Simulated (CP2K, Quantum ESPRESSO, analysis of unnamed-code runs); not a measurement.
# S_i (6-fold void) in CdS (F-43m): how far do the levels depend on the basis and the functional? (CP2K)

Question: at which Fermi levels does S_i (6-fold void) in CdS (F-43m) change its charge, and how much of the answer depends on the basis and the functional? The model is a cell of 64 host atoms with 1 S put in.

Main program and level: CP2K 2026.2; CP2K Gaussian and plane waves DFT, PBEsol, SR-DZVP basis, GTH potentials; charged supercells in a uniform background, point-charge correction with alignment at far sites; the defect is named by its starting site, which the atom put in leaves on relaxing, at some charges or all; energies and band edges count from a defect-free reference that was run again at each level.

**1. Set-up**

The cell holds 65 atoms: 32 Cd and 33 S. Cell: a = 11.772 Å, b = 11.772 Å, c = 11.772 Å, α = 90.0°, β = 90.0°, γ = 90.0°. It derives from CdS (space group F-43m). Nearest the centre at fractional (0.687, 0.813, 0.688): S65 at 0.00 Å, S64 at 2.43 Å, S62 at 2.44 Å, Cd43 at 2.44 Å, S61 at 2.44 Å, Cd58 at 2.44 Å, Cd60 at 2.45 Å, S45 at 3.82 Å.

Screening for the image-charge correction: ε∞ = 7.56, ε0 = 11.23, from a response run on this crystal (DFPT, PBEsol, Quantum ESPRESSO) at that run's own cell.

The cell's shortest repeat is 11.8 Å.

The lattice is that of the generated start and is not relaxed at this level, so the cell is under some stress. The defect cells started from host positions that belonged to a slightly different cell and were relaxed from there (far atoms can keep part of that offset, which is not corrected); the defect-free reference was therefore run again, with its atoms relaxed in this cell from the symmetric sites after random displacements of about 0.02 Å, and all energies, band edges, site potentials and the largest displacements by state count from it. The distances above are those of the first positions.

**2. Band edges**

Levels are counted from the valence top, which comes from the defect-free supercell, zone centre alone; the energy of the host comes from the defect-free supercell at the defects' own k-points, so that the host's part of the sampling error cancels.

The reference run again (same program, basis, grids and k-point as the defect cells; input and log not shown here) gives a total energy of -48945.732 eV, 0.005 eV below the mismatched cell, a highest filled level at 3.016 eV and a lowest empty one at 3.898 eV on its own zero.

The gap at this level is 0.88 eV.

Test of the sampling: at the zone centre alone the host's energy lies 20 meV an atom above its value on a dense mesh of the primitive cell, both taken in plane waves, a warning that formation energies at this sampling may be off by tenths of an eV.

**3. Relaxing each charge state**

Each state starts from the atoms near the defect displaced at random, so that no symmetry of the ideal site is imposed. An odd electron count needs spin polarisation, and the total moment is held fixed to keep the state apart from its neighbours in spin. Charge −2 is shown in full.

defect.inp reads:

```
&GLOBAL
  PROJECT defect
  RUN_TYPE GEO_OPT
  PRINT_LEVEL LOW
&END GLOBAL
&FORCE_EVAL
  METHOD QS
  &DFT
    BASIS_SET_FILE_NAME BASIS_MOLOPT
    POTENTIAL_FILE_NAME GTH_POTENTIALS
    CHARGE -2
    &MGRID
      CUTOFF 500
      REL_CUTOFF 45
      NGRIDS 5
    &END MGRID
    &QS
      METHOD GPW
      EPS_DEFAULT 1.0E-10
      EXTRAPOLATION USE_PREV_P
    &END QS
    &SCF
      SCF_GUESS ATOMIC
      EPS_SCF 1.0E-5
      MAX_SCF 150
      ADDED_MOS 16
      CHOLESKY OFF
      EPS_EIGVAL 1.0E-7
      &DIAGONALIZATION ON
        ALGORITHM STANDARD
      &END DIAGONALIZATION
      &MIXING ON
        METHOD BROYDEN_MIXING
        ALPHA 0.4
        BETA 1.5
        NBUFFER 8
      &END MIXING
      &SMEAR ON
        METHOD FERMI_DIRAC
        ELECTRONIC_TEMPERATURE [K] 116.045
      &END SMEAR
    &END SCF
    &XC
      &XC_FUNCTIONAL
        &GGA_X_PBE_SOL
        &END GGA_X_PBE_SOL
        &GGA_C_PBE_SOL
        &END GGA_C_PBE_SOL
      &END XC_FUNCTIONAL
    &END XC
    &PRINT
      &KPOINTS ON
      &END KPOINTS
      &MULLIKEN ON
        &EACH
          QS_SCF 0
          GEO_OPT 0
          CELL_OPT 0
          MD 0
        &END EACH
        ADD_LAST NUMERIC
      &END MULLIKEN
      &MO ON
        ENERGIES T
        OCCUPATION_NUMBERS T
        &EACH
          QS_SCF 0
          GEO_OPT 0
          CELL_OPT 0
          MD 0
        &END EACH
        ADD_LAST NUMERIC
      &END MO
      &E_DENSITY_CUBE ON
        STRIDE 2 2 2
        &EACH
          QS_SCF 0
          GEO_OPT 0
          CELL_OPT 0
          MD 0
        &END EACH
        ADD_LAST NUMERIC
      &END E_DENSITY_CUBE
      &V_HARTREE_CUBE ON
        STRIDE 2 2 2
        &EACH
          QS_SCF 0
          GEO_OPT 0
          CELL_OPT 0
          MD 0
        &END EACH
        ADD_LAST NUMERIC
      &END V_HARTREE_CUBE
    &END PRINT
  &END DFT
  &SUBSYS
    &CELL
      A 11.7718140000 0.0000000000 0.0000000000
      B 0.0000000000 11.7718140000 0.0000000000
      C 0.0000000000 0.0000000000 11.7718140000
      PERIODIC XYZ
    &END CELL
    &COORD
      Cd  0.0170386094 -0.0000553594 0.0033688281
      Cd  0.0159306094 2.9418246406 2.9519888281
      Cd  2.9490576094 0.0029946406 2.9520668281
      Cd  2.9385516094 2.9428196406 -0.0002821719
      S   1.4818446094 1.4722856406 1.4780948281
      S   1.4756186094 4.4191376406 4.4227648281
      S   4.4110796094 1.4808016406 4.4206898281
      S   4.4075916094 4.4101186406 1.4733248281
      Cd  0.0034936094 -0.0016043594 5.8841288281
      Cd  -0.0009293906 2.9453896406 8.8221218281
      Cd  2.9380796094 0.0012726406 8.8156188281
      Cd  2.9451706094 2.9517056406 5.8938088281
      S   1.4703356094 1.4749216406 7.3530398281
      S   1.4741496094 4.4160136406 10.2893078281
      S   4.4056876094 1.4710756406 10.2902298281
      S   4.4209286094 4.4192296406 7.3585308281
      Cd  0.0056866094 5.8823746406 0.0027488281
      Cd  0.0036256094 8.8252956406 2.9435448281
      Cd  2.9379986094 5.8822596406 2.9412558281
      Cd  2.9513616094 8.8255696406 0.0119928281
      S   1.4726646094 7.3555346406 1.4726298281
      S   1.4763896094 10.2907326406 4.4145468281
      S   4.4154016094 7.3517286406 4.4060908281
      S   4.4174306094 10.2980686406 1.4790998281
      Cd  -0.0030573906 5.8860566406 5.8907338281
      Cd  0.0170130331 8.8687429178 8.8283812365
      Cd  2.9487526094 5.8914336406 8.8256368281
      Cd  2.9481716094 8.8179896406 5.8811978281
      S   1.4740016094 7.3538996406 7.3533198281
      S   1.4813216094 10.2899376406 10.2953098281
      S   4.4181786094 7.3560106406 10.2997988281
      S   4.4212325011 10.2720010213 7.3043750362
      Cd  5.8793426094 0.0112146406 0.0054508281
      Cd  5.8803026094 2.9502016406 2.9498348281
      Cd  8.8245796094 0.0103806406 2.9373688281
      Cd  8.8326376094 2.9472176406 0.0058268281
      S   7.3504986094 1.4840366406 1.4732228281
      S   7.3560676094 4.4196756406 4.4132868281
      S   10.2955406094 1.4740116406 4.4146628281
      S   10.3055666094 4.4092456406 1.4788958281
      Cd  5.8889752656 -0.0370088166 5.8591631678
      Cd  5.8844376094 2.9414406406 8.8295858281
      Cd  8.8028711793 0.0016319830 8.8738258710
      Cd  8.8205026094 2.9434286406 5.8831748281
      S   7.3525013181 1.5069307994 7.3235791156
      S   7.3539436094 4.4134006406 10.2993518281
      S   10.3015336094 1.4719296406 10.2993488281
      S   10.2867976094 4.4158506406 7.3565538281
      Cd  5.8823486094 5.8827046406 0.0100138281
      Cd  5.8892876094 8.8229056406 2.9400098281
      Cd  8.8317116094 5.8814056406 2.9422748281
      Cd  8.8351703925 8.7959891802 -0.0346117486
      S   7.3597186094 7.3520966406 1.4736658281
      S   7.4016911118 10.2952859719 4.3931749410
      S   10.2948496094 7.3556816406 4.4144598281
      S   10.2981536094 10.2972236406 1.4725718281
      Cd  5.8863076094 5.8916206406 5.8836118281
      Cd  5.8616721952 8.7856282982 8.8194063826
      Cd  8.8442959774 5.9217920136 8.8064601890
      Cd  8.7882165895 8.8308252619 5.9094008070
      S   7.3894867437 7.3291159878 7.3486988802
      S   7.3895958147 10.2698103351 10.3158018834
      S   10.3328522225 7.3729551137 10.3150625885
      S   10.3054965092 10.2839413398 7.4080679490
      S   8.0798520305 9.6177604101 8.1001693622
    &END COORD
    &KIND Cd
      BASIS_SET DZVP-MOLOPT-SR-GTH-q12
      POTENTIAL GTH-PBE-q12
    &END KIND
    &KIND S
      BASIS_SET DZVP-MOLOPT-SR-GTH-q6
      POTENTIAL GTH-PBE-q6
    &END KIND
    &PRINT
      &ATOMIC_COORDINATES ON
      &END ATOMIC_COORDINATES
      &CELL ON
      &END CELL
    &END PRINT
  &END SUBSYS
  &PRINT
    &FORCES ON
    &END FORCES
  &END PRINT
&END FORCE_EVAL
&MOTION
  &GEO_OPT
    OPTIMIZER BFGS
    MAX_ITER 80
    MAX_FORCE [eV*angstrom^-1] 0.04
    RMS_FORCE [eV*angstrom^-1] 0.04
    MAX_DR 5.0E-2
    RMS_DR 3.0E-2
  &END GEO_OPT
  &PRINT
    &TRAJECTORY ON
    &END TRAJECTORY
    &CELL ON
    &END CELL
    &FORCES ON
    &END FORCES
    &RESTART OFF
    &END RESTART
    &RESTART_HISTORY OFF
    &END RESTART_HISTORY
  &END PRINT
&END MOTION
```

Launch:

```sh
> OMP_NUM_THREADS=1 cp2k.psmp -i defect.inp -o defect.out
```

Numbers of over 12 decimals in the logs are rounded to 6 here.

Log:

```text
CP2K| version string:                                       CP2K version 2026.2
 CP2K| Input file name                                                defect.inp

[...]
GLOBAL| Basis set file name                                        BASIS_MOLOPT
 GLOBAL| Potential file name                                      GTH_POTENTIALS
[...]
GLOBAL| Project name                                                     defect
 GLOBAL| Run type                                                        GEO_OPT
[...]
GLOBAL| Total number of message passing processes                             1
 GLOBAL| Number of threads for this process                                    1
[...]
CELL| Volume [angstrom^3]:                                          1631.286245
 CELL| Vector a [angstrom]:      11.772     0.000     0.000   |a| =    11.771814
 CELL| Vector b [angstrom]:       0.000    11.772     0.000   |b| =    11.771814
 CELL| Vector c [angstrom]:       0.000     0.000    11.772   |c| =    11.771814
 CELL| Angle (b,c), alpha [degree]:                                    90.000000
 CELL| Angle (a,c), beta  [degree]:                                    90.000000
 CELL| Angle (a,b), gamma [degree]:                                    90.000000
 CELL| Numerically orthorhombic:                                             YES
 CELL| Periodicity                                                           XYZ

[...]
TOTAL NUMBERS AND MAXIMUM NUMBERS

  Total number of            - Atomic kinds:                                   2
                             - Atoms:                                         65
                             - Shell sets:                                    65
                             - Shells:                                       389
                             - Primitive Cartesian functions:                292
                             - Cartesian basis functions:                   1422
                             - Spherical basis functions:                   1229

  Maximum angular momentum of- Orbital basis functions:                        3
                             - Local part of the GTH pseudopotential:          0
                             - Non-local part of the GTH pseudopotential:      4

 MODULE QUICKSTEP: ATOMIC COORDINATES IN ANGSTROM

   Atom Kind Element         X             Y             Z       Z(eff)     Mass
[... as in the input ...]

 SCF PARAMETERS         Density guess:                                    ATOMIC
                        --------------------------------------------------------
                        max_scf:                                             150
                        max_scf_history:                                       0
                        max_diis:                                              4
                        --------------------------------------------------------
                        eps_scf:                                        1.00E-05
                        eps_scf_history:                                0.00E+00
                        eps_diis:                                       1.00E-01
                        eps_eigval:                                     1.00E-07
                        --------------------------------------------------------
                        level_shift [a.u.]:                             0.000000
                        added MOs                                        16    0
                        --------------------------------------------------------
                        Mixing method:                            BROYDEN_MIXING
                                                charge density mixing in g-space
                        --------------------------------------------------------
                        Smear method:                                FERMI_DIRAC
                        Electronic temperature [K]:                        116.0
                        Electronic temperature [a.u.]:                  3.67E-04
                        Accuracy threshold:                             1.00E-10
                        --------------------------------------------------------
                        No outer SCF

 BFGS| Use rational function optimization for step estimation:                NO
 BFGS| Use model Hessian for initial guess:                                  YES
 BFGS| Restart Hessian:                                                       NO
 BFGS| Trust radius:                                                       0.472

[...]
***                     STARTING GEOMETRY OPTIMIZATION                      ***
 ***                                   BFGS                                  ***
[...]
Extrapolation method: initial_guess

 Number of electrons:                                                        584
 Number of occupied orbitals:                                                292
 Number of molecular orbitals:                                               308

 Number of orbital functions:                                               1229
 Number of independent orbital functions:                                   1229

 SCF WAVEFUNCTION OPTIMIZATION

  Step     Update method    Convergence         Total energy    Change
[...]
OPT| Maximum step size is converged                                         YES
 OPT|
 OPT| RMS step size                                                 0.0046454233
 OPT| Convergence limit for RMS step size                           0.0300000000
 OPT| RMS step size is converged                                             YES
 OPT|
 OPT| Maximum gradient                                              0.0007074120
 OPT| Convergence limit for maximum gradient                        0.0007778762
 OPT| Maximum gradient is converged                                          YES
 OPT|
 OPT| RMS gradient                                                  0.0001563164
 OPT| Convergence limit for RMS gradient                            0.0007778762
 OPT| RMS gradient is converged                                              YES
 OPT| **************************************************************************

[...]
***                    GEOMETRY OPTIMIZATION COMPLETED                      ***
[...]
write_final_structure: Optimization converged, writing XYZ file gladly:
  defect-FINAL-1_19.xyz

 write_final_structure: Optimization converged, writing CIF file gladly:
  defect-FINAL-1_19.cif

 write_final_structure: Done!

                    Reevaluating energy at the minimum

 Extrapolation method: previous_p

 Number of electrons:                                                        584
 Number of occupied orbitals:                                                292
 Number of molecular orbitals:                                               308

 Number of orbital functions:                                               1229
 Number of independent orbital functions:                                   1229

 SCF WAVEFUNCTION OPTIMIZATION

  Step     Update method    Convergence         Total energy    Change
  ------------------------------------------------------------------------------
     1 Broy./Diag. 0.40E+00     0.00001456     -1808.5554189439 -1.81E+03
     2 Broy./Diag. 0.40E+00     0.00000347     -1808.5554090336  9.91E-06

  *** SCF run converged in     2 steps ***

  Electronic density on regular grids:       -583.9999999969        0.0000000031
  Core density on regular grids:              581.9999999326       -0.0000000674
  Total charge density on r-space grids:       -2.0000000643
  Total charge density g-space grids:          -2.0000000643

  Overlap energy of the core charge distribution:               7.99355e-09
  Self energy of the core charge distribution:              -3161.366724
  Core Hamiltonian energy:                                    949.233021
  Hartree energy:                                             687.191754
  Exchange-correlation energy:                               -283.613461
  Electronic entropic energy:                                  -0.000000
  Fermi energy:                                                 0.204795

  Total energy:                                             -1808.555409
  Total energy (extrapolated to T->0):                      -1808.555409

 MO| EIGENVALUES AND OCCUPATION NUMBERS
 MO|
 MO|  Index      Eigenvalue [a.u.]        Eigenvalue [eV]             Occupation
 [... lower levels ...]
 MO|    283               0.086817               2.362397               2.000000
 MO|    284               0.087795               2.389012               2.000000
 MO|    285               0.088064               2.396348               2.000000
 MO|    286               0.089039               2.422862               2.000000
 MO|    287               0.110751               3.013682               2.000000
 MO|    288               0.113154               3.079066               2.000000
 MO|    289               0.113606               3.091378               2.000000
 MO|    290               0.118357               3.220649               2.000000
 MO|    291               0.129345               3.519648               2.000000
 MO|    292               0.147359               4.009833               2.000000
[...]
MO|    304               0.241667               6.576101               0.000000
 MO|    305               0.246424               6.705545               0.000000
 MO|    306               0.247096               6.723818               0.000000
 MO|    307               0.261282               7.109848               0.000000
 MO|    308               0.262958               7.155456               0.000000
 MO| Sum:                                                             584.000000
 MO| E(Fermi):            0.204795 a.u.          5.572761 eV
 MO| Band gap:            0.068900 a.u.          1.874856 eV

 The electron density is written in Cube    file format to the file:

 defect-ELECTRON_DENSITY-1_19.cube

 !-----------------------------------------------------------------------------!
                     Mulliken Population Analysis

 #  Atom  Element  Kind  Atomic population                           Net charge
       1     Cd       1         11.697571                              0.302429
       2     Cd       1         11.734094                              0.265906
       3     Cd       1         11.733211                              0.266789
       4     Cd       1         11.730744                              0.269256
       5     S        2          6.332982                             -0.332982
       6     S        2          6.333745                             -0.333745
       7     S        2          6.332799                             -0.332799
       8     S        2          6.331420                             -0.331420
       9     Cd       1         11.741713                              0.258287
      10     Cd       1         11.744348                              0.255652
[...]
61     S        2          6.297696                             -0.297696
      62     S        2          6.127651                             -0.127651
      63     S        2          6.300254                             -0.300254
      64     S        2          6.306912                             -0.306912
      65     S        2          6.034028                             -0.034028
 # Total charge                            584.000000                 -2.000000

 !-----------------------------------------------------------------------------!

 ENERGY| Total FORCE_EVAL ( QS ) energy [hartree]          -1808.555409
```

Elapsed: 51 min, on 1 thread of Arm Neoverse V1, shared host; peak memory 3 GiB.

The trajectory file begins after the first move, so step 0 below is not the start; the moves count from the displaced start. The last entry is the final structure solved once more.

The steps of the relaxation:

```tsv
step	energy less that of the first step (eV)
0	0.0000
1	-0.6252
2	-1.0946
3	-1.4705
4	-1.6566
5	-1.7931
6	-1.8536
7	-1.9096
8	-1.9628
9	-2.0010
10	-2.0326
11	-2.0539
12	-2.0724
13	-2.0823
14	-2.0877
15	-2.0903
16	-2.0924
17	-2.0940
18	-2.0953
19	-2.0951
```

The atoms that moved most (Å):

```tsv
atom	dx	dy	dz	length
S65	0.248	0.327	1.146	1.218
S62	-0.542	-0.463	0.468	0.852
Cd43	0.304	0.405	-0.318	0.598
S64	0.156	0.084	-0.236	0.295
Cd58	-0.171	-0.172	-0.103	0.264
Cd52	0.075	-0.152	0.183	0.249
Cd9	0.130	0.075	-0.167	0.224
S31	-0.115	-0.128	0.014	0.173
```

Neighbours of S65 at the end:

```tsv
atom	distance (Å)
S62	2.138
Cd43	2.464
Cd58	3.002
S64	3.005
Cd52	3.030
S61	3.455
S63	3.482
Cd60	3.489
```

Among the atoms that came to bonding distance: S62–S65 2.14 Å (from 2.41).

[end of part 1 of 2]

[Logs are printed without paths, hosts, clocks, repeated set-up lines and the standing remarks that a program may print on its own settings, such as how far it seeks lower states.]

[Hosts, paths, dates, database ids (printed as entryN), source tags and the programs' standing remarks are cut or masked in the printed files.]

[For some hosts the program warned that the k-mesh of the response run may be too coarse for force constants and the static dielectric constant; such warnings are not shown here.]

[Charge tables in the logs are Mulliken or Hirshfeld populations, whose sizes and signs can differ; where basis functions stand at a vacancy, SIESTA counts their charge against the missing atom's valence.]

[In relaxation paths of CP2K, step 0 can be the structure after the first move, since the trajectory file begins there, and the last row can be the final structure solved once more.]

[This study's Quantum ESPRESSO runs used version 7.5.]
